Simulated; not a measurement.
# The substitutional impurity Y_Sc in MgSc2S4 (Fd-3m) at charge −1, part 2 of 2

Aim: the structure, spin and electronic states of Y_Sc in MgSc2S4 (Fd-3m) with charge −1. The model is a cell of 56 host atoms with 1 Sc taken out and 1 Y put in.

Plane-wave PAW DFT, PBEsol; relaxation and single points of a defect supercell at fixed charge in a uniform background.

So far. Step 3 (Levels and charges at this geometry): Under PBEsol at the first k-point of a 2×2×2 shifted mesh, the highest filled state is spin up, spread over 38 of 56 atoms, and the lowest empty one, 0.07 eV above it, is spin down, spread over 38 of 56 atoms.

## (4) One more run at this charge

A result that moves with a numerical setting isn't converged in it, so settings are changed against the first run's last step.

qm1_M1.try0/input.yaml reads:

```yaml
crystal:
  lattice:
    - [10.58071308, 0.0, 0.0]
    - [0.0, 10.58071308, 0.0]
    - [0.0, 0.0, 10.58071308]
  atoms:
    - { symbol: Mg, position: [0.00192122, -0.00167846, -0.00138885] }
    - { symbol: Mg, position: [0.00125908, 0.50072482, 0.50093459] }
    - { symbol: Mg, position: [0.49940331, -0.0011149, 0.50088277] }
    - { symbol: Mg, position: [0.49939158, 0.50072045, -0.00078157] }
    - { symbol: Mg, position: [0.2494474, 0.24852285, 0.24876907] }
    - { symbol: Mg, position: [0.24883748, 0.75087343, 0.75113615] }
    - { symbol: Mg, position: [0.75131657, 0.24850816, 0.75052441] }
    - { symbol: Mg, position: [0.7513495, 0.75031438, 0.24872565] }
    - { symbol: Sc, position: [0.12536879, 0.12447054, 0.62498048] }
    - { symbol: Sc, position: [0.12536132, 0.6246949, 0.1247285] }
    - { symbol: Sc, position: [0.62706827, 0.12133451, 0.12157527] }
    - { symbol: Sc, position: [0.62360512, 0.62792872, 0.62813269] }
    - { symbol: Sc, position: [0.37255052, 0.37629641, 0.62794693] }
    - { symbol: Sc, position: [0.37508643, 0.87463546, 0.12462349] }
    - { symbol: Sc, position: [0.87816014, 0.37282882, 0.12171686] }
    - { symbol: Sc, position: [0.87555271, 0.87461869, 0.62510749] }
    - { symbol: Sc, position: [0.37514297, 0.124363, 0.8748153] }
    - { symbol: Sc, position: [0.37254558, 0.62769122, 0.37662675] }
    - { symbol: Sc, position: [0.87820416, 0.12144756, 0.37311816] }
    - { symbol: Sc, position: [0.87555181, 0.62476255, 0.87482887] }
    - { symbol: Sc, position: [0.12539769, 0.37461892, 0.8747929] }
    - { symbol: Sc, position: [0.12538904, 0.87457011, 0.37492999] }
    - { symbol: "Y", position: [0.62546009, 0.37459509, 0.37496205] }
    - { symbol: Sc, position: [0.62539283, 0.87462583, 0.87486324] }
    - { symbol: S, position: [0.38427869, 0.11667155, 0.11685614] }
    - { symbol: S, position: [0.38132157, 0.61838498, 0.61872632] }
    - { symbol: S, position: [0.88293717, 0.11671742, 0.61569126] }
    - { symbol: S, position: [0.88292519, 0.61536125, 0.11689549] }
    - { symbol: S, position: [0.3665233, 0.36656557, 0.86892488] }
    - { symbol: S, position: [0.36647633, 0.86868874, 0.36683351] }
    - { symbol: S, position: [0.87852106, 0.36357164, 0.36384839] }
    - { symbol: S, position: [0.86805579, 0.86662882, 0.86691684] }
    - { symbol: S, position: [0.36779376, 0.1337543, 0.63271481] }
    - { symbol: S, position: [0.36776389, 0.6325188, 0.13408759] }
    - { symbol: S, position: [0.86933051, 0.13076094, 0.1310065] }
    - { symbol: S, position: [0.86639872, 0.63256515, 0.63280016] }
    - { symbol: S, position: [0.11897625, 0.11548895, 0.38286374] }
    - { symbol: S, position: [0.11719424, 0.61680964, 0.88286376] }
    - { symbol: S, position: [0.61711247, 0.11548178, 0.88069099] }
    - { symbol: S, position: [0.61442283, 0.62755006, 0.38608306] }
    - { symbol: S, position: [0.3723659, 0.38553325, 0.38584035] }
    - { symbol: S, position: [0.38273539, 0.88255285, 0.88277135] }
    - { symbol: S, position: [0.88429844, 0.38257626, 0.88069664] }
    - { symbol: S, position: [0.88428329, 0.88047986, 0.3829046] }
    - { symbol: S, position: [0.1317923, 0.36659024, 0.63387495] }
    - { symbol: S, position: [0.13347752, 0.86655137, 0.13268976] }
    - { symbol: S, position: [0.63627152, 0.36342827, 0.1220729] }
    - { symbol: S, position: [0.63360321, 0.86879092, 0.63403103] }
    - { symbol: S, position: [0.13353645, 0.13238117, 0.86680344] }
    - { symbol: S, position: [0.13179365, 0.63367816, 0.36687276] }
    - { symbol: S, position: [0.63635488, 0.12167637, 0.36366199] }
    - { symbol: S, position: [0.6336118, 0.63376431, 0.86902531] }
    - { symbol: S, position: [0.11896558, 0.38255568, 0.11568301] }
    - { symbol: S, position: [0.11716675, 0.8826519, 0.6171523] }
    - { symbol: S, position: [0.61440343, 0.38582506, 0.62776759] }
    - { symbol: S, position: [0.61706555, 0.88046079, 0.11568683] }
  host:
    repeats: [1, 1, 1]
    atoms:
      - { symbol: Mg, position: [0.0, 0.0, 0.0] }
      - { symbol: Mg, position: [0.0, 0.5, 0.5] }
      # ... 54 more atoms of the perfect host
total_charge: -1
basis:
  ecutwfc: "44.1 Ry"
  xc_grid: 2
hamiltonian:
  xc: pbesol
kpoints:
  mp_grid: { grid: [1, 1, 1], shift: [0.25, 0.25, 0.25] }
magnetization:
  spin_polarized: true
  initial_magnetization: 1
  spin_locking: { lock_magnetization: hard }
scf:
  occupations: { method: fixed }
  max_iter: 80
output:
  forces: true
  eigenvalues: true
  charged_corrections:
    epsilon: 6.61
    static_epsilon: 15.67
    defect_position: [0.625, 0.375, 0.375]
```

Started as:

```
$ dft run input.yaml --threads 4 --pin off --max-ram 7536MiB --backend cpu --events-out ev --progress --plain --runs-dir out
```

Wall time 83 s (4 threads of Arm Neoverse V1, shared host); peak memory 5.4 GiB.

The change under test: basis.ecutwfc = "44.1 Ry" (was 420). Keys that steer the run, such as step limits, occupations and the start, can differ too, as the input shows.

The energy moves by -0.018 eV against the sound run on this structure.

From the caveats of place-levels on the PBEsol run of this state at a 2×2×2 shifted mesh, each cut to its opening words:

- charge −1 (1 μB): it parts from the run at its places by a charge that spreads by about 4.3 Å along one vector (1.8 Å or more is wide), by its potential at epsilon 6.61, taken [...]
- charge −1 (1 μB): a band-filling correction moves a carrier to the host's band edge, which changes its energy by -0.403 eV

## (5) Results

```yaml
charge: −1
total_moment: 1.00 μB, locked in the input
energy_gained_in_the_first_finished_relaxation_of_this_state_as_set_up: 0.96 eV, from the randomly displaced start
largest_displacement_from_the_ideal_sites: 0.13 Å
neighbours_of_y23: S 2.68, S 2.68, S 2.68, S 2.68, S 2.68, S 2.68 Å
move_of_y23_off_its_site: 0.00 Å
highest_filled_state_at_the_first_k_point: spin up, spread over 38 of 56 atoms
lowest_empty_state_at_the_first_k_point: 0.07 eV above it, spin down, spread over 38 of 56 atoms
```

What this shows: At charge −1 the cell relaxes by 0.96 eV from its start (a figure that depends in part on that start) in its first finished relaxation; after the last one (PBEsol) atoms stand up to 0.13 Å from the ideal sites; at the first k-point the highest filled state is spread over 38 of 56 atoms and the lowest empty one lies 0.07 eV above it. place-levels (PBEsol) holds charge −1 at 1 μB, and puts (0/−1) at 1.47 eV (with band filling) above the valence top, with a gap of 1.46 eV. The energy fell by 0.957 eV from the randomly displaced start; against the sites as typed, S31 ends farthest off, by 0.13 Å, once the mean shift is taken out. Against a neutral run at the same places, place-levels reads the difference in charge as wide (4.29 Å where it is widest against the cell, wide from 1.83 Å); the carrier so read can be that of either run. Under PBEsol at a 2×2×2 shifted mesh, the place-levels run that reads this state adds a band-filling term of -0.40 eV, which it does where it finds carriers beyond a band edge of the host. Under PBEsol the spin or a carrier reads as spread out; as far as it is, those hyperfine couplings shrink as the cell grows and aren't those of a centre alone. What this leaves open: PBEsol makes the gap too small and tends to spread out bound carriers.

[Logs are printed without paths, hosts, clocks, repeated set-up lines and the standing remarks that a program may print on its own settings, such as how far it seeks lower states.]

[Hosts, paths, dates, database ids (printed as entryN), source tags and the programs' standing remarks are cut or masked in the printed files.]

[A defect's name tells the site on which it was built; relaxed atoms can leave that site.]

[For some hosts the program warned that the k-mesh of the response run may be too coarse for force constants and the static dielectric constant; such warnings are not shown here.]
